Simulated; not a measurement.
# Charge state 0 of V_O in MgO (Fm-3m)

How does the lattice of MgO (Fm-3m) respond to V_O at charge 0, and which states lie at the filling edge? The model is a cell of 32 host atoms with 1 O taken out.

Program: an electronic-structure code. Level of theory: plane-wave PAW DFT, r2SCAN; relaxation and single points of a defect supercell. Results are calculated unless marked as measured.

## 1. Starting point

The cell holds 31 atoms: 16 Mg and 15 O. Cell: a = 7.288 Å, b = 7.288 Å, c = 7.288 Å, α = 109.5°, β = 109.5°, γ = 109.5°. It derives from MgO (space group Fm-3m). Nearest the centre at fractional (0.500, 0.500, 0.500): Mg16 at 2.10 Å, Mg10 at 2.10 Å, Mg12 at 2.10 Å, Mg7 at 2.10 Å, Mg15 at 2.10 Å, Mg6 at 2.10 Å, O28 at 2.98 Å, O24 at 2.98 Å.

The host's dielectric constants go in as inputs: 3.24 for the electrons alone, 10.37 with the ions, from a response run on this crystal (DFPT, PBEsol) at that run's own cell.

The cell's shortest repeat is 7.3 Å.

## 2. Relaxation, r2SCAN

Each atom starts 0.05 Å or so off its site in a random direction: a symmetric start keeps its symmetry, and would miss off-centre moves and Jahn–Teller distortions. Forces are taken at one point at (¼, ¼, ¼).

Input file q0.relax/input.yaml:

```yaml
crystal:
  lattice:
    - [-4.20749527, 4.20749527, 4.20749527]
    - [4.20749527, -4.20749527, 4.20749527]
    - [4.20749527, 4.20749527, -4.20749527]
  atoms:
    - { symbol: Mg, position: [0.0, 0.0, 0.0] }
    - { symbol: Mg, position: [0.0, 0.25, 0.75] }
    - { symbol: Mg, position: [0.0, 0.5, 0.5] }
    - { symbol: Mg, position: [0.0, 0.75, 0.25] }
    - { symbol: Mg, position: [0.25, 0.0, 0.75] }
    - { symbol: Mg, position: [0.25, 0.25, 0.5] }
    - { symbol: Mg, position: [0.25, 0.5, 0.25] }
    - { symbol: Mg, position: [0.25, 0.75, 0.0] }
    - { symbol: Mg, position: [0.5, 0.0, 0.5] }
    - { symbol: Mg, position: [0.5, 0.25, 0.25] }
    - { symbol: Mg, position: [0.5, 0.5, 0.0] }
    - { symbol: Mg, position: [0.5, 0.75, 0.75] }
    - { symbol: Mg, position: [0.75, 0.0, 0.25] }
    - { symbol: Mg, position: [0.75, 0.25, 0.0] }
    - { symbol: Mg, position: [0.75, 0.5, 0.75] }
    - { symbol: Mg, position: [0.75, 0.75, 0.5] }
    - { symbol: O, position: [0.0, 0.0, 0.5] }
    - { symbol: O, position: [0.0, 0.25, 0.25] }
    - { symbol: O, position: [0.0, 0.5, 0.0] }
    - { symbol: O, position: [0.0, 0.75, 0.75] }
    - { symbol: O, position: [0.25, 0.0, 0.25] }
    - { symbol: O, position: [0.25, 0.25, 0.0] }
    - { symbol: O, position: [0.25, 0.5, 0.75] }
    - { symbol: O, position: [0.25, 0.75, 0.5] }
    - { symbol: O, position: [0.5, 0.0, 0.0] }
    - { symbol: O, position: [0.5, 0.25, 0.75] }
    - { symbol: O, position: [0.5, 0.75, 0.25] }
    - { symbol: O, position: [0.75, 0.0, 0.75] }
    - { symbol: O, position: [0.75, 0.25, 0.5] }
    - { symbol: O, position: [0.75, 0.5, 0.25] }
    - { symbol: O, position: [0.75, 0.75, 0.0] }
  host:
    repeats: [1, 1, 1]
    atoms:
      - { symbol: Mg, position: [0.0, 0.0, 0.0] }
      - { symbol: Mg, position: [0.0, 0.25, 0.75] }
      # ... 30 more atoms of the perfect host
basis:
  ecutwfc: 500
  xc_grid: 2
hamiltonian:
  xc: r2scan
  pseudopotentials: { kind: paw, paw: { folder: soft_1 } }
kpoints:
  mp_grid: { grid: [1, 1, 1], shift: [0.25, 0.25, 0.25] }
scf:
  occupations: { method: fixed }
  max_iter: 100
output:
  forces: true
  charged_corrections:
    epsilon: 3.24
    static_epsilon: 10.37
    defect_position: [0.5, 0.5, 0.5]
relax:
  f_tol: 0.02
  max_steps: 80
  random_displacement: { amplitude: 0.05, seed: 8206 }
checkpoint:
  write: "../q0.relax.run"
  compress: false
  write_wavefunctions: true
  write_every: 100000
```

Command:

```console
$ dft run input.yaml --threads 4 --pin off --max-ram 7536MiB --backend cpu --events-out ev --progress --plain --runs-dir out
```

Numbers of over 12 decimals in the logs are rounded to 6 here.

Log:

```text
[... repeated set-up lines and file paths are left out, and long positions are rounded to six places ...]
Engine: dft, aarch64-unknown-linux-gnu
Pseudopotentials: kind: paw
Pseudopotential: Mg, paw, valence charge 10, recommended cutoff 500 eV (meta_gga), soft_1/Mg.paw
Pseudopotential: O, paw, valence charge 6, recommended cutoff 500 eV (meta_gga), soft_1/O.paw
Functional definition: r2SCAN
  parameter k0 = 0.174
  parameter k1 = 0.065
  parameter a1 = 4.9479
  exchange = r2scan_x(k0 = k0, k1 = k1, a1 = a1)
  correlation = r2scan_c
Crystal: 31 atoms, lattice volume = 297.941 Å³
Basis set: ecut = 500 eV, 7635 PW (Γ), exchange–correlation on 108×108×108 points (8 copies of the dense FFT grid, shifted against one another)
Bands: 156, of which v1, the nominal top of the filled ones, is band 125 counted from 1 (124 counted from 0)
Symmetry: 1 space group operations
k-points: 1
Non-local potential: Mg, projectors of the file, l = 0: 3, l = 1: 2, l = 2: 1
Non-local potential: O, projectors of the file, l = 0: 2, l = 1: 2, l = 2: 1
PAW form: soft (Blöchl's): semilocal exchange-correlation on the pseudo side does not see the compensation charge
PAW frozen core: Mg, regenerated for the run's functional (the file was generated under x = pbe(κ = 0.804, μ = 0.219515), c = pbe(β = 0.066725))
PAW frozen core: O, regenerated for the run's functional (the file was generated under x = pbe(κ = 0.804, μ = 0.219515), c = pbe(β = 0.066725))
PAW one-centre angular grid: Mg, 302 points (default); XC on 224 Gauss nodes
PAW one-centre angular grid: O, 302 points (default); XC on 160 Gauss nodes
Initial density: superposition of atomic densities (chi_scale 0.1, normalization cell, long waves kept (reshape's long-wave potential 0.24 eV rms))
Initial wavefunctions: pseudopotential atomic-orbital guess
Functional: x = r2scan, c = r2scan; τ floored in thin density (d = 2e-4 eV/Å³)
SCF iter   1: F=—  HF=-39393.454007 eV  |F-HF|=—  |Δ(HF+E_count)|=         —  Δρ=7.74e-2  dr2=1.01e1  dr2_τ=8.60e-1  ethr=3.10e-3  ⟨swp⟩=4.0  Hψ=454  notcnv=0  defer=28
preconditioner: auto → Resta (q_TF=auto, 2.650 Å⁻¹)  ε∞=3.1  [insulator: Δε(μ)=4.530 eV  Ē_g=16.409 eV  n_scr=86 (ndim 8)  ℏωp=23.8 eV  f_vac=0.000  ε∞_Penn≈3.1]
SCF iter   2: F=—  HF=-39397.195284 eV  |F-HF|=—  |Δ(HF+E_count)|=    3.74e0  Δρ=3.89e-2  dr2=3.14e0  dr2_τ=1.31e-1  ethr=3.10e-3  ⟨swp⟩=2.0  Hψ=279  notcnv=0  defer=28
SCF iter   3: F=—  HF=-39399.150722 eV  |F-HF|=—  |Δ(HF+E_count)|=    1.96e0  Δρ=1.18e-2  dr2=2.30e-1  dr2_τ=4.08e-2  ethr=1.26e-3  ⟨swp⟩=3.0  Hψ=260  notcnv=0  defer=28
SCF iter   4: F=—  HF=-39399.243776 eV  |F-HF|=—  |Δ(HF+E_count)|=   9.31e-2  Δρ=3.39e-3  dr2=3.26e-2  dr2_τ=3.75e-3  ethr=9.19e-5  ⟨swp⟩=2.0  Hψ=218  notcnv=0  defer=29
SCF iter   5: F=—  HF=-39399.246117 eV  |F-HF|=—  |Δ(HF+E_count)|=   2.34e-3  Δρ=8.01e-4  dr2=1.20e-3  dr2_τ=8.00e-5  ethr=1.30e-5  ⟨swp⟩=2.0  Hψ=195  notcnv=0  defer=29
SCF iter   6: F=—  HF=-39399.247502 eV  |F-HF|=—  |Δ(HF+E_count)|=   1.38e-3  Δρ=2.63e-4  dr2=1.44e-4  dr2_τ=1.82e-5  ethr=4.81e-7  ⟨swp⟩=2.0  Hψ=195  notcnv=0  defer=29
SCF iter   7: F=-39399.247487 eV  HF=-39399.247483 eV  |F-HF|=3.40e-6  |Δ(HF+E_count)|=   1.87e-5  Δρ=6.27e-5  dr2=6.41e-6  dr2_τ=9.05e-7  ethr=4.00e-9  ⟨swp⟩=3.0  Hψ=526  notcnv=0
SCF 1 converged in 7 iterations: F = -39399.247487 eV  dr2 = 6.41e-6
  greatest PAW one-centre occupation: 1.000 electrons in one spin orbital (limit 2), on the Mg atom at site 7 (counted from 0), in its partial waves of l = 0
relax step   1: F+E_penalty+E_count = -39399.24748686 eV  Δ(F+E_penalty+E_count) = +0.000e0 eV  max|allowed force component| = 7.768e-1 eV/Å  Δτ_max = 0.0000 Å  (7 SCF iters, dr2 threshold 1.00e-5 eV, accepted)
[... the SCF cycles and remarks between the steps are left out from here to the last step ...]
relax step   2: F+E_penalty+E_count = -39399.58658044 eV  Δ(F+E_penalty+E_count) = -3.391e-1 eV  max|allowed force component| = 5.375e-1 eV/Å  Δτ_max = 0.0669 Å  (6 SCF iters, dr2 threshold 3.77e-5 eV, accepted)
relax step   3: F+E_penalty+E_count = -39399.73185444 eV  Δ(F+E_penalty+E_count) = -1.453e-1 eV  max|allowed force component| = 2.961e-2 eV/Å  Δτ_max = 0.0580 Å  (6 SCF iters, dr2 threshold 1.81e-5 eV, accepted)
SCF iter   1: F=—  HF=-39399.732265 eV  |F-HF|=—  |Δ(HF+E_count)|=         —  Δρ=2.91e-4  dr2=1.80e-4  dr2_τ=9.07e-4  ethr=6.57e-7  ⟨swp⟩=5.0  Hψ=283  notcnv=0  defer=28
SCF iter   2: F=—  HF=-39399.732266 eV  |F-HF|=—  |Δ(HF+E_count)|=   8.05e-7  Δρ=1.57e-4  dr2=4.92e-5  dr2_τ=2.98e-6  ethr=7.20e-8  ⟨swp⟩=2.0  Hψ=256  notcnv=0  defer=28
SCF iter   3: F=—  HF=-39399.732143 eV  |F-HF|=—  |Δ(HF+E_count)|=   1.23e-4  Δρ=3.19e-5  dr2=1.90e-6  dr2_τ=3.89e-7  ethr=1.97e-8  ⟨swp⟩=2.0  Hψ=257  notcnv=0  defer=25
SCF iter   4: F=—  HF=-39399.732144 eV  |F-HF|=—  |Δ(HF+E_count)|=   6.63e-7  Δρ=1.28e-5  dr2=2.21e-7  dr2_τ=2.67e-8  ethr=7.61e-10  ⟨swp⟩=2.0  Hψ=193  notcnv=0  defer=25
SCF iter   5: F=-39399.732144 eV  HF=-39399.732144 eV  |F-HF|=1.14e-8  |Δ(HF+E_count)|=   1.38e-7  Δρ=5.08e-6  dr2=4.64e-8  dr2_τ=6.10e-9  ethr=4.00e-11  ⟨swp⟩=4.0  Hψ=469  notcnv=0
SCF 4 converged in 5 iterations: F = -39399.732144 eV  dr2 = 4.64e-8
relax step   4: F+E_penalty+E_count = -39399.73214392 eV  Δ(F+E_penalty+E_count) = -2.895e-4 eV  max|allowed force component| = 2.297e-3 eV/Å  Δτ_max = 0.0039 Å  (5 SCF iters, accepted)
NSCF: frozen V_eff on 1 k-points
the band table was solved once a step of the walk had ended and its energy, with any forces and stress, was formed, with the checks that follow a solve (711 applications of the Hamiltonian). They found nothing against the state; [...]
iter 1 solved again at ethr=1.86e-11 eV; its pass at ethr=3.10e-3 eV (dr2=4.66e-8 eV) is discarded
SCF iter   1: F=—  HF=-39399.732144 eV  |F-HF|=—  |Δ(HF+E_count)|=         —  Δρ=5.08e-6  dr2=4.64e-8  dr2_τ=6.10e-9  ethr=1.86e-11  ⟨swp⟩=1.0  Hψ=435  notcnv=0
SCF iter   2: F=-39399.732144 eV  HF=-39399.732144 eV  |F-HF|=5.17e-9  |Δ(HF+E_count)|=   1.27e-9  Δρ=2.00e-6  dr2=6.77e-9  dr2_τ=1.18e-9  ethr=1.86e-11  ⟨swp⟩=3.0  Hψ=346  notcnv=0
SCF 5 converged in 2 iterations: F = -39399.732144 eV  dr2 = 6.77e-9
NSCF: frozen V_eff on 1 k-points
the band table was solved once a step of the walk had ended and its energy, with any forces and stress, was formed, with the checks that follow a solve (525 applications of the Hamiltonian). They found nothing against the state; [...]
SCF converged after 2 iterations
Free energy (F): -39399.732144 eV
Harris-Foulkes:  -39399.732144 eV  (|F-HF|=5.17e-9)
Internal energy: -39399.732144 eV  (E = F + TS)
E sigma→0 (E₀):  -39399.732144 eV
Fermi energy:    10.240739 eV
--- Per-component energies (eV) ---
  E_band       = -5068.444318
  E_kinetic    = 3738.356577
  E_local      = -27382.410248  (includes V_loc(G=0)·N_el)
  E_nonlocal   = 3895.377427
  E_hartree    = 9157.387984
  E_xc         = -1505.476471
  E_vxc        = -2168.510551  (∫ρ·V_xc dr)
  E_paw        = -7342.136273  (= ΣΔE_a)
  E_vpaw       = -1604.305071  (= ΣTr[D̂ρ^β])
  E_aug_tail   = 0.004320  (compensation charges beyond the density's cutoff)
  E_vtau       = 138.267328  (kinetic-family band-sum trace: ∫τ·v_τ [+ j·A + Jᵃ·Aᵃ] dr)
  E_ewald      = -19959.937014
  E_core_change = -0.898446  (= ΣΔE_core)
  E_smearing   = -0.000000  (= −TS)
  E_closure    = 0.000000  (closes the sum)
  Σ components = -39399.732144   (vs F -39399.732144, Δ=0.00e0)
--- Forces (eV/Å), atoms counted from 1 ---
  atom   1  Mg    -0.00110770    -0.00018252    -0.00159302
  atom   2  Mg     0.00008528    -0.00071007    -0.00066179
  atom   3  Mg     0.00027958     0.00061287    -0.00080906
  atom   4  Mg    -0.00035421    -0.00037309    -0.00050505
  atom   5  Mg    -0.00116820    -0.00019332    -0.00060204
  atom   6  Mg     0.00052211     0.00045571     0.00001242
  atom   7  Mg     0.00001714    -0.00047850    -0.00087810
  atom   8  Mg    -0.00070451    -0.00077251    -0.00079627
  atom   9  Mg     0.00041144     0.00018247    -0.00011206
  atom  10  Mg    -0.00038354     0.00074677    -0.00095533
  atom  11  Mg    -0.00142516    -0.00081107     0.00039093
  atom  12  Mg    -0.00156157     0.00051176    -0.00100225
  atom  13  Mg    -0.00041538    -0.00049392    -0.00050549
  atom  14  Mg    -0.00095976    -0.00074954    -0.00050588
  atom  15  Mg    -0.00067871    -0.00222793    -0.00080054
  atom  16  Mg     0.00070142     0.00084425    -0.00055308
  atom  17  O     -0.00018124     0.00073248    -0.00104881
  atom  18  O     -0.00079659    -0.00057816    -0.00017212
  atom  19  O     -0.00007809     0.00148226    -0.00113769
  atom  20  O     -0.00066343     0.00045396     0.00080861
  atom  21  O     -0.00101095    -0.00009186    -0.00062943
  atom  22  O      0.00032809     0.00022197    -0.00050442
  atom  23  O      0.00027242    -0.00002748    -0.00171908
  atom  24  O     -0.00058880    -0.00046983    -0.00046027
  atom  25  O      0.00031989     0.00095882    -0.00089505
  atom  26  O     -0.00077341     0.00090727    -0.00204699
  atom  27  O     -0.00068507     0.00022521    -0.00125956
  atom  28  O     -0.00021851    -0.00012698     0.00042437
  atom  29  O     -0.00189994     0.00030582    -0.00042787
  atom  30  O     -0.00058659    -0.00015070    -0.00046544
  atom  31  O      0.00135573     0.00135889    -0.00054652
  max |Σ_I F_I| component: 2.00e-2 eV/Å
--- Band table (eV) ---
  k-point 0: bands = ["-67.4880", "-67.4855", "-67.4855", "-67.4855", [... 148 left out ...] "21.0018", "21.0018", "21.0018", "21.1122"]
--- Relaxed structure (4 steps of the walk, 4 accepted, 0 SCFs on fresh bases) ---
  F+E_penalty+E_count = -39399.73214392 eV   max|allowed force component| = 2.297e-3 eV/Å
  atoms:
    - { symbol: Mg, position: [0.000946, 0.001426, 0.000365] }
    - { symbol: Mg, position: [0.000954, 0.251418, 0.750362] }
    - { symbol: Mg, position: [0.000944, 0.501418, 0.500362] }
    - { symbol: Mg, position: [0.000954, 0.751422, 0.250366] }
    - { symbol: Mg, position: [0.250949, 0.001432, 0.750374] }
    - { symbol: Mg, position: [0.249709, 0.250175, 0.500356] }
    - { symbol: Mg, position: [0.249719, 0.501419, 0.249133] }
    - { symbol: Mg, position: [0.250957, 0.751429, 0.000374] }
    - { symbol: Mg, position: [0.500944, 0.001412, 0.500364] }
    - { symbol: Mg, position: [0.500944, 0.250192, 0.249133] }
    - { symbol: Mg, position: [0.500945, 0.501422, 0.000375] }
    - { symbol: Mg, position: [0.500945, 0.752683, 0.751620] }
    - { symbol: Mg, position: [0.750952, 0.001425, 0.250370] }
    - { symbol: Mg, position: [0.750952, 0.251427, 0.000378] }
    - { symbol: Mg, position: [0.752217, 0.501427, 0.751640] }
    - { symbol: Mg, position: [0.752194, 0.752661, 0.500349] }
    - { symbol: O, position: [0.000955, 0.001438, 0.500355] }
    - { symbol: O, position: [-0.000635, 0.250638, 0.249582] }
    - { symbol: O, position: [0.000961, 0.501437, 0.000365] }
    - { symbol: O, position: [0.002522, 0.752219, 0.751156] }
    - { symbol: O, position: [0.250160, -0.000149, 0.249580] }
    - { symbol: O, position: [0.250156, 0.250634, -0.001227] }
    - { symbol: O, position: [0.250174, 0.501440, 0.751157] }
    - { symbol: O, position: [0.250165, 0.752227, 0.500376] }
    - { symbol: O, position: [0.500949, 0.001443, 0.000363] }
    - { symbol: O, position: [0.500961, 0.250660, 0.751160] }
    - { symbol: O, position: [0.500966, 0.752240, 0.249577] }
    - { symbol: O, position: [0.751740, 0.003008, 0.751158] }
    - { symbol: O, position: [0.751742, 0.250655, 0.500382] }
    - { symbol: O, position: [0.751752, 0.501441, 0.249580] }
    - { symbol: O, position: [0.751731, 0.752209, 0.001921] }
```

Run time: 18 s. Hardware: 4 threads of Arm Neoverse V1, shared host; peak memory 0.74 GiB.

Relaxation path:

| step | energy less that of the first step (eV) | largest force component (eV/Å) |
| --- | --- | --- |
| 1 | 0.0000 | 0.7768 |
| 2 | -0.3391 | 0.5375 |
| 3 | -0.4844 | 0.0296 |
| 4 | -0.4847 | 0.0023 |

The atoms that moved most (Å, from the sites as typed, ahead of the random displacement, the mean shift of all atoms taken out):

| atom | dx | dy | dz | length |
| --- | --- | --- | --- | --- |
| Mg15 | 0.000 | 0.011 | 0.000 | 0.011 |
| Mg12 | 0.011 | 0.000 | 0.000 | 0.011 |
| Mg16 | 0.000 | 0.000 | 0.010 | 0.010 |
| Mg6 | 0.000 | 0.000 | -0.010 | 0.010 |
| Mg10 | -0.010 | 0.000 | 0.000 | 0.010 |
| Mg7 | 0.000 | -0.010 | 0.000 | 0.010 |
| O27 | 0.000 | -0.007 | 0.007 | 0.010 |
| O22 | -0.007 | -0.007 | 0.000 | 0.009 |

Final coordinates:

```xyz
31
Lattice="-4.2075 4.2075 4.2075 4.2075 -4.2075 4.2075 4.2075 4.2075 -4.2075" Properties=species:S:1:pos:R:3 pbc="T T T"
Mg    0.0036   -0.0005    0.0084
Mg    4.2110    2.1033   -2.0953
Mg    4.2110   -0.0005    0.0084
Mg    4.2110   -2.1042    2.1122
Mg    2.1074    4.2070   -2.0953
Mg    2.1072    2.1033   -0.0020
Mg    2.1073   -0.0108    2.1122
Mg    2.1073   -2.1042    4.2160
Mg    0.0035    4.2071    0.0084
Mg   -0.0068    2.1033    2.1122
Mg    0.0036   -0.0004    4.2159
Mg    4.2216    2.1033    2.1122
Mg   -2.1002    4.2071    2.1122
Mg   -2.1002    2.1033    4.2159
Mg    2.1073    4.2177    2.1122
Mg    2.1072    2.1032    4.2265
O     2.1073    2.1032   -2.0952
O     2.1073   -0.0071    0.0018
O     2.1073   -2.1042    2.1123
O     6.3148    0.0061    0.0151
O    -0.0031    2.1033    0.0018
O    -0.0032   -0.0072    2.1122
O     4.2177    2.1033    0.0019
O     4.2178   -0.0071    2.1122
O    -2.1001    2.1032    2.1123
O     2.1074    4.2136    0.0019
O     2.1073   -0.0071    4.2228
O     0.0102    6.3108    0.0151
O    -0.0030    4.2137    2.1122
O    -0.0031    2.1033    4.2227
O     0.0101    0.0061    6.3197
```

The largest force component ends at 0.0023 eV/Å, within the tolerance of 0.02 eV/Å. The energy fell by 0.48 eV, counted from the randomly displaced start.

The atoms nearest to the centre after the run:

| atom | distance (Å) |
| --- | --- |
| Mg6 | 2.106 |
| Mg10 | 2.111 |
| Mg15 | 2.114 |
| Mg7 | 2.115 |
| Mg12 | 2.118 |
| Mg16 | 2.123 |
| O21 | 2.976 |
| O26 | 2.978 |
| O18 | 2.979 |
| O23 | 2.981 |
| O29 | 2.982 |
| O22 | 2.982 |
| O31 | 2.987 |
| O24 | 2.987 |
| O30 | 2.988 |
| O20 | 2.990 |

(Part 1 of 2 ends here.)

[Logs are printed without paths, hosts, clocks, repeated set-up lines and the standing remarks that a program may print on its own settings, such as how far it seeks lower states.]

[Hosts, paths, dates, database ids (printed as entryN), source tags and the programs' standing remarks are cut or masked in the printed files.]

[A defect's name tells the site on which it was built; relaxed atoms can leave that site.]

[For some hosts the program warned that the k-mesh of the response run may be too coarse for force constants and the static dielectric constant; such warnings are not shown here.]
